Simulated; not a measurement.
# N_Si in Si (Fd-3m), charge +1, part 2 of 3

Wanted: the geometry of N_Si at charge +1 in Si (Fd-3m), and the states that it brings. We take a cell of 72 host atoms with 1 Si taken out and 1 N put in.

Plane-wave PAW DFT, PBEsol; relaxation and single points of a defect supercell at fixed charge in a uniform background.

So far: The starting structure; Relaxing the atoms, PBEsol.

## Step 3: Single point

Level of this step: plane-wave PAW DFT, PBEsol; single point of a charged defect supercell on the structure relaxed with PBEsol.

This run also reports how far each state near the gap is spread.

qp1.point/input.yaml

```yaml
crystal:
  checkpoint: "../qp1.relax.run"
  host: checkpoint
total_charge: 1
basis:
  ecutwfc: 420
  xc_grid: 2
hamiltonian:
  xc: pbesol
kpoints:
  mp_grid: { grid: [1, 1, 1], shift: [0.25, 0.25, 0.25] }
scf:
  occupations: { method: fixed }
  max_iter: 60
output:
  forces: true
  eigenvalues: true
  charged_corrections:
    epsilon: 13.29
    static_epsilon: 13.29
    defect_position: [0.583333, 0.583333, 0.4375]
  eigenstates: { localisation: true }
  populations: true
  band_densities: [{ bands: [v1, v1] }, { bands: [c1, c1] }]
  write_density: true
  write_potential: true
  volumetric_format: npy
  elf: true
checkpoint:
  read: "../qp1.relax.run"
  write: "../qp1.point.run"
  compress: false
  write_wavefunctions: false
  write_every: 100000
```

Started as:

```bash
$ dft run input.yaml --threads 4 --pin off --max-ram 6594MiB --backend cpu --events-out ev --progress --plain --runs-dir out
```

Numbers of over 12 decimals in the logs are rounded to 6 here.

What it wrote:

```text
[...]
crystal.checkpoint: the structure is that of <dir>, a `relax` run, at its step 6: its result, under pbesol at a charge of 1 e; 72 atoms read, 0 with a starting moment; crystal.structure_sha256 for this input is
[...]
Crystal: 72 atoms, lattice volume = 1443.893 Å³
Basis set: ecut = 420 eV, 28153 PW (Γ), exchange–correlation on 160×160×216 points (8 copies of the dense FFT grid, shifted against one another)
Bands: 216, of which v1, the nominal top of the filled ones, is band 144 counted from 1 (143 counted from 0)
Symmetry: 1 space group operations
[...]
k-points: 1
[...]
SCF iter   1: F=—  HF=-44506.249474 eV  |F-HF|=—  |Δ(HF+E_count)|=         —  Δρ=6.30e-7  dr2=9.10e-9  ethr=9.98e-12  ⟨swp⟩=3.0  Hψ=501  notcnv=0
[...]
SCF iter   2: F=-44506.249474 eV  HF=-44506.249474 eV  |F-HF|=4.37e-10  |Δ(HF+E_count)|=  4.22e-10  Δρ=3.82e-7  dr2=2.53e-9  ethr=3.16e-12  ⟨swp⟩=7.0  Hψ=1024  notcnv=0
SCF 1 converged in 2 iterations: F = -44506.249474 eV  dr2 = 2.53e-9
[...]
SCF converged after 2 iterations
Free energy (F): -44506.249474 eV
[...]
Internal energy: -44506.249474 eV  (E = F + TS)
E sigma→0 (E₀):  -44506.249474 eV
Fermi energy:    5.927608 eV
[...]
--- Forces (eV/Å), atoms counted from 1 ---
  atom   1  Si    -0.00071605    -0.00136570     0.00064888
  atom   2  Si    -0.00079377     0.00000817    -0.00059233
  [... 10 atoms left out ...]
  atom  13  Si    -0.00056356    -0.00074831    -0.00009093
  [... 15 atoms left out ...]
  atom  29  Si    -0.00154254     0.00008841    -0.00037012
  [... 5 atoms left out ...]
  atom  35  N     -0.00839720     0.01268067    -0.00039357
  atom  36  Si    -0.00094318    -0.00244423    -0.00018966
  [... 1 atom left out ...]
  atom  38  Si     0.00050026     0.00036480    -0.00065512
  [... 2 atoms left out ...]
  atom  41  Si    -0.00071830    -0.00042194    -0.00024370
  [... 1 atom left out ...]
  atom  43  Si    -0.00158358     0.00065746    -0.00124894
  atom  44  Si     0.00614815    -0.00694007     0.00732397
  [... 12 atoms left out ...]
  atom  57  Si     0.00030993    -0.00058673     0.00008209
  [... 2 atoms left out ...]
  atom  60  Si     0.00470253    -0.00610925    -0.00554629
  [... 12 atoms left out ...]
  max |Σ_I F_I| component: 7.94e-6 eV/Å
--- Charged-cell corrections in eV (Makov–Payne, q = +1.000 e, ε = 13.290) ---
[...]
E_corr1          = +0.136236  (monopole, q²α_M/2εL)
[...]
--- Band table (eV) ---
[...]
--- Löwdin populations: 72 sites ---
  site symbol       q [e]
     0     Si      3.9535
     1     Si      3.9504
  [... 10 atoms left out ...]
    12     Si      3.9700
  [... 15 atoms left out ...]
    28     Si      3.9700
  [... 5 atoms left out ...]
    34      N      5.6754
    35     Si      3.6941
  [... 1 atom left out ...]
    37     Si      3.6701
  [... 2 atoms left out ...]
    40     Si      3.9650
  [... 1 atom left out ...]
    42     Si      3.9682
    43     Si      3.6844
  [... 12 atoms left out ...]
    56     Si      3.9648
  [... 2 atoms left out ...]
    59     Si      3.6865
  [... 12 atoms left out ...]
  spilling = 0.009058 (of n_electrons = 288.000000)
--- Band densities, each state counted as filled ---
  window                                       electrons  max residual (eV)  cut levels
  bands: [v1, v1]                               2.000000             2.6e-9           0
  bands: [c1, c1]                               2.000000             5.9e-5           0
```

Elapsed: 15 s, on 4 threads of Arm Neoverse V2, shared host; peak memory 1.9 GiB; 56 s of CPU time.

States next to the filling edge at the first k-point, on the run's own zero (eigenstates.tsv). The participation number counts the atoms that a state is spread over, of 72; bands count from 0.

| spin | band | energy (eV) | occupation | participation | largest share on | share |
| --- | --- | --- | --- | --- | --- | --- |
| both | 138 | 5.173 | 2.00 | 62.0 | Si16 | 0.03 |
| both | 139 | 5.280 | 2.00 | 65.2 | Si4 | 0.03 |
| both | 140 | 5.386 | 2.00 | 65.0 | Si7 | 0.02 |
| both | 141 | 5.518 | 2.00 | 64.5 | Si42 | 0.02 |
| both | 142 | 5.909 | 2.00 | 65.6 | Si7 | 0.02 |
| both | 143 | 5.928 | 2.00 | 67.7 | Si19 | 0.02 |
| both | 144 | 6.180 | 0.00 | 22.8 | N35 | 0.09 |
| both | 145 | 6.801 | 0.00 | 64.8 | Si36 | 0.03 |
| both | 146 | 7.022 | 0.00 | 69.0 | Si40 | 0.02 |
| both | 147 | 7.215 | 0.00 | 67.2 | Si36 | 0.02 |
| both | 148 | 7.386 | 0.00 | 41.6 | Si36 | 0.05 |

Under PBEsol at one point at (¼, ¼, ¼), the highest filled state is spread over 68 of 72 atoms, and the lowest empty one, 0.25 eV above it, is spread over 23 of 72 atoms.

Valence electrons by atom (Löwdin), nearest atoms first, with the excess over far atoms of the same element, which can also hold differences between inequivalent host sites (the log counts sites from 0):

| atom | distance from the centre (Å) | electrons | excess |
| --- | --- | --- | --- |
| N35 | 0.01 | 5.675 | - |
| Si38 | 1.99 | 3.670 | -0.281 |
| Si44 | 2.04 | 3.684 | -0.267 |
| Si60 | 2.04 | 3.687 | -0.265 |
| Si36 | 2.05 | 3.694 | -0.257 |
| Si13 | 3.72 | 3.970 | 0.019 |
| Si29 | 3.72 | 3.970 | 0.019 |
| Si41 | 3.73 | 3.965 | 0.014 |

Smooth density of the highest filled band in the ac plane at fractional y = 0.583, through the centre, with atoms of Si and N within 0.45 Å of it.

Ten steps, logarithmic in the rise over the least value, from '_' (0.00 × 1e-2 Å⁻³) to '@' (3.55 × 1e-2 Å⁻³), each cell a mean:
```
..______::--====--::....____..::==++==--..__....__..::==++++++--
..............::::------::..____......::--------::....__..::::::
----::::......::::------::..________..::--==----::..__....::::--
::::..__................__..::::::..____......__..--====--::..::
______..--++++++--::..____::--======::________..--++####**==::..
______..--++******==--::..::--==++==--..________::==**####**==::
____......::==++**++==::....::--====::__........__..==++**++==..
----::::......::::::::......__........::--==----::..__..::::::--
==----::..____..::----------::..__......::------::........::----
::..__..--==--::....----====--::..______________..--==--::....::
____..--++**##**==::__..::::::::::::..________::--++****++==::__
____..::++**####**==::____....::==++==--......::--++**####**==::
______..::==++**++==::______....==##%%##--__....::::==++++++--::
..____....::::------::..____....__==%%@@%%==__........::::--::::
--..____....::--==++++==::....::..::**%%%%++..::--::__::==++++==
::__..--====--..::--====::....--++==--::....::++****++--::--====
..__::==**##**++::........__..==******==--::--++**####++==::::::
______--++######++::__________::++****++==::::--==******++--::..
..______::==++++==::____________::--====--..____..::--====::::::
::....______..::::----::::....______....::::::..........::::::::
..____..____..::--======--..........__..::----::::::::::::::::::
__..--==++==::..::----::..__::======::..__....____..----::....__
__..--++****++==::....____..--++****++--..______..==++**++==::..
....::--++****++==::________--++******==::______..--++**##**==--
```
Columns run along a (11.5 Å), rows up along c (15.4 Å). Atoms in or near the plane, at fractional coordinates: Si at (0.25, 0.19), Si at (0.25, 0.44), Si at (0.26, 0.68), Si at (0.25, 0.94), Si at (0.59, 0.19), N at (0.58, 0.44), Si at (0.58, 0.68), Si at (0.58, 0.94), Si at (0.91, 0.19), Si at (0.91, 0.44), Si at (0.92, 0.69), Si at (0.92, 0.93).

Smooth density of the lowest empty band in the ac plane at fractional y = 0.583, through the centre, with atoms of Si and N within 0.45 Å of it.

Values in Å⁻³, 13 rows by 16 columns, each cell a mean:
```
0.00 0.00 0.00 0.00 0.00 0.00 0.00 0.00 0.01 0.00 0.00 0.00 0.00 0.00 0.00 0.00
0.00 0.00 0.00 0.00 0.00 0.00 0.00 0.00 0.00 0.00 0.00 0.00 0.00 0.00 0.00 0.00
0.00 0.00 0.00 0.00 0.00 0.00 0.00 0.00 0.00 0.00 0.00 0.00 0.00 0.00 0.00 0.00
0.00 0.00 0.00 0.00 0.00 0.00 0.00 0.01 0.01 0.00 0.00 0.00 0.00 0.00 0.00 0.00
0.00 0.00 0.00 0.00 0.00 0.00 0.00 0.00 0.00 0.00 0.00 0.00 0.00 0.00 0.00 0.00
0.00 0.00 0.00 0.00 0.00 0.00 0.00 0.01 0.01 0.01 0.01 0.00 0.00 0.00 0.00 0.00
0.00 0.00 0.00 0.00 0.00 0.00 0.01 0.00 0.02 0.03 0.01 0.01 0.00 0.00 0.00 0.00
0.01 0.01 0.01 0.01 0.00 0.00 0.01 0.02 0.02 0.11 0.04 0.01 0.01 0.00 0.00 0.00
0.00 0.00 0.00 0.00 0.00 0.00 0.00 0.01 0.01 0.01 0.00 0.01 0.01 0.00 0.01 0.00
0.00 0.00 0.00 0.00 0.00 0.00 0.00 0.00 0.00 0.00 0.00 0.00 0.00 0.00 0.00 0.00
0.00 0.00 0.00 0.00 0.00 0.00 0.00 0.00 0.00 0.00 0.00 0.00 0.00 0.00 0.00 0.00
0.01 0.00 0.00 0.00 0.00 0.00 0.00 0.00 0.00 0.00 0.00 0.00 0.00 0.00 0.00 0.00
0.00 0.00 0.00 0.00 0.00 0.00 0.00 0.00 0.00 0.00 0.00 0.00 0.00 0.00 0.00 0.00
```
Columns run along a (11.5 Å), rows up along c (15.4 Å). Atoms in or near the plane, at fractional coordinates: Si at (0.25, 0.19), Si at (0.25, 0.44), Si at (0.26, 0.68), Si at (0.25, 0.94), Si at (0.59, 0.19), N at (0.58, 0.44), Si at (0.58, 0.68), Si at (0.58, 0.94), Si at (0.91, 0.19), Si at (0.91, 0.44), Si at (0.92, 0.69), Si at (0.92, 0.93).

ELF in the ac plane at fractional y = 0.583, through the centre, with atoms of Si and N within 0.45 Å of it. It is the smooth field of the valence electrons, not physical close to the nuclei.

Values, 13 rows by 16 columns, each cell a mean:
```
0.48 0.38 0.64 0.46 0.41 0.59 0.40 0.57 0.56 0.40 0.54 0.46 0.45 0.64 0.46 0.46
0.84 0.77 0.68 0.81 0.53 0.72 0.79 0.64 0.81 0.62 0.62 0.84 0.66 0.75 0.74 0.51
0.22 0.42 0.67 0.75 0.47 0.16 0.32 0.68 0.76 0.50 0.17 0.23 0.55 0.78 0.68 0.30
0.34 0.26 0.57 0.61 0.56 0.36 0.16 0.51 0.62 0.49 0.42 0.27 0.41 0.64 0.53 0.46
0.86 0.72 0.73 0.76 0.44 0.74 0.77 0.69 0.82 0.54 0.64 0.84 0.66 0.81 0.66 0.50
0.34 0.54 0.67 0.72 0.47 0.40 0.65 0.55 0.60 0.64 0.36 0.40 0.60 0.71 0.65 0.34
0.16 0.21 0.62 0.69 0.52 0.32 0.16 0.30 0.74 0.61 0.25 0.13 0.47 0.69 0.64 0.42
0.79 0.63 0.73 0.67 0.41 0.76 0.83 0.52 0.70 0.55 0.75 0.53 0.70 0.82 0.50 0.51
0.54 0.63 0.65 0.72 0.54 0.42 0.55 0.66 0.65 0.50 0.28 0.36 0.63 0.78 0.59 0.40
0.12 0.26 0.71 0.80 0.51 0.15 0.12 0.49 0.79 0.77 0.35 0.13 0.57 0.81 0.64 0.31
0.73 0.55 0.72 0.51 0.35 0.71 0.59 0.67 0.68 0.38 0.58 0.62 0.56 0.68 0.41 0.53
0.62 0.67 0.64 0.76 0.54 0.61 0.74 0.61 0.73 0.61 0.51 0.76 0.66 0.67 0.74 0.48
0.08 0.36 0.80 0.80 0.42 0.11 0.18 0.63 0.85 0.63 0.18 0.12 0.46 0.82 0.76 0.33
```
Columns run along a (11.5 Å), rows up along c (15.4 Å). Atoms in or near the plane, at fractional coordinates: Si at (0.25, 0.19), Si at (0.25, 0.44), Si at (0.26, 0.68), Si at (0.25, 0.94), Si at (0.59, 0.19), N at (0.58, 0.44), Si at (0.58, 0.68), Si at (0.58, 0.94), Si at (0.91, 0.19), Si at (0.91, 0.44), Si at (0.92, 0.69), Si at (0.92, 0.93).

## Step 4: A twin run

The first relaxation is repeated from another random start, with a change in its input.

qp1.try0/input.yaml

```yaml
crystal:
  lattice:
    - [0.0, 2.71686156, 2.71686156]
    - [2.71686156, 0.0, 2.71686156]
    - [2.71686156, 2.71686156, 0.0]
  atoms:
    - { symbol: Si, position: [0.75, 0.75, 0.75] }
    - { symbol: Si, position: [0.5, 0.5, 0.5] }
  supercell: [3, 3, 4]
  defects: [{ substitution: { at: 34, symbol: "N" } }]
total_charge: 1
basis:
  ecutwfc: 420
  xc_grid: 2
hamiltonian:
  xc: pbesol
kpoints:
  mp_grid: { grid: [1, 1, 1], shift: [0.25, 0.25, 0.25] }
scf:
  occupations: { method: fermi_dirac, width: 0.01 }
  max_iter: 60
output:
  forces: true
  charged_corrections:
    epsilon: 13.29
    static_epsilon: 13.29
    defect_position: [0.583333, 0.583333, 0.4375]
relax:
  f_tol: 0.02
  max_steps: 40
  random_displacement: { amplitude: 0.05, seed: 9483 }
magnetization:
  spin_polarized: true
  initial_magnetization: 2
```

What it wrote:

```text
[...]
Crystal: 72 atoms, lattice volume = 1443.893 Å³
Basis set: ecut = 420 eV, 28153 PW (Γ), exchange–correlation on 160×160×216 points (8 copies of the dense FFT grid, shifted against one another)
Bands: 217, of which v1, the nominal top of the filled ones, is band 144 counted from 1 (143 counted from 0)
Symmetry: 1 space group operations
k-points: 1
[...]
Starting moments: Σ|m| = 2 μB on 72 of 72 sites
[...]
SCF iter   1: F=—  HF=-44516.160325 eV  |F-HF|=—  |Δ(HF+E_count)|=         —  Δρ=2.76e-2 (↑2.61e-2 ↓2.76e-2)  dr2=7.53e1  dr2_m=4.52e-2  M=2.000 μB ∫|m|=2.000 μB  β_m=1.00  ethr=3.10e-3  ⟨swp⟩=6.0  Hψ=2020  notcnv=0  defer=66
[...]
spin=Collinear: Resta preconditioning applied to the charge; magnetization (m = ρ↑ − ρ↓) channel mixes plain (no charge-response kernel on spin).
SCF iter   2: F=—  HF=-44509.219221 eV  |F-HF|=—  |Δ(HF+E_count)|=         —  Δρ=1.85e-2 (↑1.80e-2 ↓1.85e-2)  dr2=2.00e1  dr2_m=3.40e-2  M=0.000 μB ∫|m|=0.306 μB  β_m=0.30  ethr=3.10e-3  ⟨swp⟩=4.0  Hψ=822  notcnv=0  defer=130
[...]
SCF iter   8: F=—  HF=-44503.758293 eV  |F-HF|=—  |Δ(HF+E_count)|=   8.70e-3  Δρ=3.30e-4 (↑3.10e-4 ↓3.30e-4)  dr2=7.67e-4  dr2_m=1.25e-3  M=0.000 μB ∫|m|=0.057 μB  β_m=0.30  ethr=3.49e-6  ⟨swp⟩=2.5  Hψ=593  notcnv=0  defer=138
[...]
spin-set hold released at iteration 8 (site moments contracting): the magnetisation degrees of freedom join the quasi-Newton model from the next iteration; the mixer history was flushed
SCF iter   9: F=—  HF=-44503.759388 eV  |F-HF|=—  |Δ(HF+E_count)|=   1.10e-3  Δρ=2.45e-4 (↑2.38e-4 ↓2.45e-4)  dr2=3.54e-4  dr2_m=7.17e-4  M=0.000 μB ∫|m|=0.046 μB  β_m=0.65  ethr=2.66e-7  ⟨swp⟩=2.0  Hψ=436  notcnv=0  defer=138
[...]
SCF iter  14: F=-44503.760410 eV  HF=-44503.760410 eV  |F-HF|=1.11e-8  |Δ(HF+E_count)|=   3.19e-7  Δρ=1.40e-6 (↑1.40e-6 ↓1.29e-6)  dr2=3.23e-8  dr2_m=2.28e-8  M=-0.000 μB ∫|m|=0.000 μB  ethr=1.33e-10  ⟨swp⟩=3.0  Hψ=1018  notcnv=0
WARN: the starting moments were not kept: the SCF closed with an absolute magnetisation of 4.2e-4 μB, where they sum to 2 μB in size (72 sites). That is at most 0.1 of that sum. [...]
SCF 1 converged in 14 iterations: F = -44503.760410 eV  dr2 = 3.23e-8
[...]
relax step   1: F+E_penalty+E_count = -44503.76040997 eV  Δ(F+E_penalty+E_count) = +0.000e0 eV  max|allowed force component| = 1.512e0 eV/Å  Δτ_max = 0.0000 Å  (14 SCF iters, dr2 threshold 1.00e-5 eV, accepted)
[...]
NSCF: frozen V_eff on 1 k-points
[...]
SCF converged after 5 iterations
Magnetization: 0.0000 μB (144.0000 up, 144.0000 down)
Absolute magnetization: 0.0000 μB (∫|ρ↑−ρ↓|, with the PAW one-centre terms)
[...]
Per-site moments (μB) at R_I (Å): [(7.155539994299072e-9, 0.962439), (3.4335474704849484e-9, 0.970994), (1.3439099443788198e-8, 0.970197), [... 69 left out ...]
Free energy (F): -44506.249483 eV
[...]
Internal energy: -44506.249481 eV  (E = F + TS)
E sigma→0 (E₀):  -44506.249482 eV
Entropy (-TS):   -0.000002 eV (-0.000 meV/atom)
Fermi energy:    6.054613 eV
[...]
--- Forces (eV/Å), atoms counted from 1 ---
  atom   1  Si    -0.00072401    -0.00085426     0.00087976
  atom   2  Si    -0.00004206    -0.00065791    -0.00014968
  [... 8 atoms left out ...]
  atom  11  Si     0.00026964     0.00188383    -0.00014163
  [... 1 atom left out ...]
  atom  13  Si     0.00059398    -0.00054483    -0.00163499
  [... 13 atoms left out ...]
  atom  27  Si     0.00089057     0.00018947     0.00065988
  [... 1 atom left out ...]
  atom  29  Si    -0.00100838     0.00067482    -0.00131721
  [... 3 atoms left out ...]
  atom  33  Si     0.00188163     0.00224779     0.00002005
  [... 1 atom left out ...]
  atom  35  N      0.00189757     0.00343133    -0.01120939
  atom  36  Si     0.00154441    -0.00051145     0.00147744
  [... 1 atom left out ...]
  atom  38  Si    -0.00124546    -0.00337669     0.00262991
  [... 5 atoms left out ...]
  atom  44  Si     0.00461092    -0.00537651     0.00423820
  [... 15 atoms left out ...]
  atom  60  Si    -0.00520117     0.00510655     0.00533503
  [... 12 atoms left out ...]
  max |Σ_I F_I| component: 1.43e-4 eV/Å
--- Charged-cell corrections in eV (Makov–Payne, q = +1.000 e, ε = 13.290) ---
[...]
E_corr1          = +0.136236  (monopole, q²α_M/2εL)
[...]
--- Band table (eV) ---
[...]
--- The result so far, ahead of a search for a lower minimum behind the relaxation; the run's own can be another ---
--- Relaxed structure (7 steps of the walk, 7 accepted, 0 SCFs on fresh bases) ---
  F+E_penalty+E_count = -44506.24948295 eV   max|allowed force component| = 1.121e-2 eV/Å
  atoms:
    - { symbol: Si, position: [0.248925, 0.249309, 0.189199] }
    - { symbol: Si, position: [0.167263, 0.167597, 0.123863] }
    [... 8 atoms left out ...]
    - { symbol: Si, position: [0.254648, 0.585501, 0.438708] }
    [... 1 atom left out ...]
    - { symbol: Si, position: [0.258897, 0.585581, 0.679063] }
    [... 13 atoms left out ...]
    - { symbol: Si, position: [0.585139, 0.254990, 0.438718] }
    [... 1 atom left out ...]
    - { symbol: Si, position: [0.585260, 0.259221, 0.679072] }
    [... 3 atoms left out ...]
    - { symbol: Si, position: [0.586640, 0.586980, 0.190681] }
    [... 1 atom left out ...]
    - { symbol: N, position: [0.583432, 0.583826, 0.438942] }
    - { symbol: Si, position: [0.511539, 0.511871, 0.382446] }
    [... 1 atom left out ...]
    - { symbol: Si, position: [0.512605, 0.512926, 0.596843] }
    [... 5 atoms left out ...]
    - { symbol: Si, position: [0.510163, 0.800106, 0.383993] }
    [... 15 atoms left out ...]
    - { symbol: Si, position: [0.799669, 0.510548, 0.384005] }
    [... 84 atoms left out ...]
```

Wall time 3.2 min (4 threads); peak memory 3.3 GiB; 13 min of CPU time.

The change under test: free moment. Keys that steer the run, such as step limits, occupations and the start, can differ too, as the input shows.

Relaxation path:

| step | energy less that of the first step (eV) | largest force component (eV/Å) |
| --- | --- | --- |
| 1 | 0.0000 | 1.5124 |
| 2 | -2.0479 | 0.8130 |
| 3 | -2.1404 | 0.7595 |
| 4 | -2.4614 | 0.3518 |
| 5 | -2.4863 | 0.0847 |
| 6 | -2.4887 | 0.0272 |
| 7 | -2.4891 | 0.0112 |

The atoms that moved most (Å, from the sites as typed, ahead of the random displacement, the mean shift of all atoms taken out):

| atom | dx | dy | dz | length |
| --- | --- | --- | --- | --- |
| Si38 | -0.207 | -0.206 | 0.207 | 0.358 |
| Si60 | 0.178 | -0.180 | -0.190 | 0.316 |
| Si44 | -0.179 | 0.177 | -0.189 | 0.315 |
| Si36 | 0.171 | 0.172 | 0.189 | 0.308 |
| Si13 | -0.080 | -0.022 | 0.089 | 0.122 |
| Si29 | -0.023 | -0.079 | 0.089 | 0.121 |
| Si57 | 0.077 | -0.020 | -0.079 | 0.112 |
| Si41 | -0.020 | 0.076 | -0.079 | 0.111 |

With the change (free moment) the relaxation ends 0.000 eV below the first, level with it.

The relaxation ends 35 meV an atom lower than the displaced start, with a largest force component of 0.011 eV/Å. The starting moments have collapsed: the run ends non-magnetic.

(Part 2 of 3 ends here.)

[Logs are printed without paths, hosts, clocks, repeated set-up lines and the standing remarks that a program may print on its own settings, such as how far it seeks lower states.]

[Hosts, paths, dates, database ids (printed as entryN), source tags and the programs' standing remarks are cut or masked in the printed files.]

[A defect's name tells the site on which it was built; relaxed atoms can leave that site.]

[For some hosts the program warned that the k-mesh of the response run may be too coarse for force constants and the static dielectric constant; such warnings are not shown here.]
